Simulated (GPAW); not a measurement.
Two runs on HgS (P3_221).

```
Hg S
1.0
     4.43071    0.00000    0.00000
    -2.21535    3.83711    0.00000
     0.00000    0.00000    9.74559
Hg S
3 3
Direct
  0.24155 0.00000 0.66667
  0.75845 0.75845 0.00000
  0.00000 0.24155 0.33333
  0.54349 0.00000 0.16667
  0.45651 0.45651 0.50000
  0.00000 0.54349 0.83333
```

The cell and positions are those that the Materials Project relaxed with its own functionals (PBE, PBE+U or r2SCAN), kept fixed. Spin-orbit coupling is left out unless a run names it.

The first (GPAW, G0W0 on PBE, PAW, 3×3×2 mesh, 174 bands, screening to 60 eV, Godby-Needs plasmon pole) moved the gap on the mesh from 1.71 eV to 2.75 eV.

**Question.** What gap does the second give (GPAW, G0W0 on PBE, PAW, 3×3×2 mesh, 174 bands, screening to 60 eV, full frequency, Hilbert transform)?

2.71 eV, that is −0.04 eV from the first. These two treatments agree here; that need not hold for other pole counts or grids.

These stock PAW sets were not made for GW.

In the G0W0 run levels were corrected at 2 k points alone, so a gap called «on the mesh» is the least over those, and an edge elsewhere would be missed.

Wall times in the study that this comes from, which may hold more runs than are used here (GPAW, PBE, HgS, 6 atoms, cutoff 450 eV), all on 4 MPI ranks of Arm Neoverse V1, shared host:

| run | k-mesh | bands | screening cutoff | frequencies | wall time |
| --- | --- | --- | --- | --- | --- |
| SCF | 6×6×4 | – | – | – | 57 s |
| states at fixed density | 3×3×2 | 386 | – | – | 98 s |
| G0W0 | 3×3×2 | 174 | 60 eV | plasmon pole | 75 s |
| G0W0 | 3×3×2 | 174 | 60 eV | full frequency | 2.2 min |

Each time is that of one step. Some steps read the files of earlier runs, which need not all be listed here.

[Paths, hosts, dates, memory and timing lines, banners, echoed tables and standing remarks are left out of the program output.]

[Logs are printed without paths, hosts, clocks, repeated set-up lines and the standing remarks that a program may print on its own settings, such as how far it seeks lower states.]

[Runs of the session that timed out or met a known fault of the program may be left out.]

[Hosts, paths, dates, database ids (printed as entryN), source tags and the programs' standing remarks are cut or masked in the printed files.]
